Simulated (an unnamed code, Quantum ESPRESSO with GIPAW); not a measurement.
# K2ZrF6: working out the 39K quadrupolar coupling

A plane-wave PAW calculation (PBEsol, the unnamed code) gives this electric field gradient, in 10²¹ V/m² and Cartesian axes, at one K site of K2ZrF6 (atom 3; KF11; site symmetry m):

```
     -0.2016        0.0000        0.0000
      0.0000        0.1268       -0.3286
      0.0000       -0.3286        0.0748
```

39K has spin 3/2, Q = 0.0603 barn and |γ|/2π = 1.9893 MHz/T. The cell is the Cmcm form of a database entry, atoms relaxed, static and at 0 K. The PAW files were made for PBE.

**Task.** Find C_Q, η_Q and ν_Q, and the shift and width of the central transition under fast MAS at 9.4 T and 16.4 T.

1. The tensor is symmetric and traceless. Its eigenvalues, ordered by size, are V_xx = -0.2016, V_yy = -0.2288 and V_zz = 0.4304.

2. η_Q = (V_xx − V_yy)/V_zz = 0.063.

3. C_Q = eQV_zz/h. One unit of 10²¹ V/m² with one barn gives 24.18 MHz, so C_Q = 24.18 × 0.0603 × 0.4304 = 0.628 MHz. A spectrum shows its size, not its sign.

4. ν_Q = 3C_Q/[2I(2I−1)] = 0.314 MHz in size, and P_Q = |C_Q|√(1 + η²/3) = 0.628 MHz.

5. The resonances lie at ν0 = 18.70 and 32.63 MHz, so ν_Q/ν0 is 0.017 at most and second order holds. The centre of gravity moves by δ_Q = −(3/40)(P_Q/ν0)² F × 10⁶ ppm, with F = [I(I+1) − 3/4]/[I²(2I−1)²] = 0.3333: -28.2 ppm at 9.4 T and -9.26 ppm at 16.4 T.

6. Summing the second-order term over orientations gives a full width of 61.6 ppm (1.2 kHz) and 20.2 ppm (0.66 kHz). In ppm both fall as 1/B²: (9.4/16.4)² = 0.329. The spinning rate must pass the static width for this shape to show cleanly.

Run time: 1.7 s on 8 threads of Arm Neoverse V1, shared host (unnamed code, SCF and fields at the nuclei, PBEsol, K2ZrF6, 18 atoms, k-mesh 3×3×3, cutoff 420 eV).

[Banner, clock, file and message-heading lines were taken out of the pw.x and gipaw.x logs.]

[Logs are printed without paths, hosts, clocks, repeated set-up lines and the standing remarks that a program may print on its own settings, such as how far it seeks lower states.]

[Hosts, paths, dates, database ids (printed as entryN), source tags and the programs' standing remarks are cut or masked in the printed files.]

[This study's Quantum ESPRESSO runs used a patched development version (8.0dev).]
